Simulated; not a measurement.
```json
{"subject": "From HSE06 to G0W0: Sr2TaGaO6 (I4/m)", "lattice_ang": [[-2.7877, 2.7877, 3.9474], [2.7877, -2.7877, 3.9474], [2.7877, 2.7877, -3.9474]], "atoms": [["Sr", 0.75, 0.25, 0.5], ["Sr", 0.25, 0.75, 0.5], ["Ta", 0.5, 0.5, 0.0], ["Ga", 0.0, 0.0, 0.0], ["O", 0.2499, 0.2499, 0.0], ["O", 0.7501, 0.7501, 0.0], ["O", 0.2327, 0.2671, 0.4998], ["O", 0.2671, 0.7673, 0.0344], ["O", 0.7673, 0.7329, 0.5002], ["O", 0.7329, 0.2327, 0.9656]], "method": "G0W0 on HSE06, plane waves, PAW; PAW set soft_1 (and 1 further level or step)", "program": "unnamed code", "settings_of_one_run": "cutoff 420 eV, 4×4×4 k-mesh, PAW set soft 1, empty bands 262, screening cutoff 96 eV, screening contour deformation, QP bands (v3, c3)", "cost": "2 runs, 2.2 min in all on 1 × NVIDIA H100 80GB HBM3 (shared by 6 runs) with 2 threads of AMD EPYC 7R13 (Zen 3), shared host (the runs of this entry)", "notes": "In doubt: masses and optical values from hybrid runs of this build are listed as unsure (in some of the runs), which bears on the screening that GW takes from such a start. The cell and positions come from the Crystallography Open Database and are kept as given unless a step says otherwise. Limits: no spin-orbit coupling.", "results": {"hse06_gap_over_mesh_and_listed_points": "5.645 eV, direct, at k = Γ", "g0w0_hse06_gap_over_all_14_irreducible_mesh_points": "6.300 eV, direct, at k = Γ", "gw_settings": "4×4×4 mesh, 262 empty bands, screening to 96 eV, PAW set soft_1 files", "known_limits": "finite bands, screening cutoff and k mesh; no spin-orbit coupling in G0W0; d shells not analysed"}}
```

[Paths, hosts, dates, memory and timing lines, banners, echoed tables and standing remarks are left out of the program output.]

[Logs are printed without paths, hosts, clocks, repeated set-up lines and the standing remarks that a program may print on its own settings, such as how far it seeks lower states.]

[Runs of the session that timed out or met a known fault of the program may be left out.]

[Cells called generated may have been cut or substituted from an entry of the Crystallography Open Database or the Materials Project.]

[Hosts, paths, dates, database ids (printed as entryN), source tags and the programs' standing remarks are cut or masked in the printed files.]
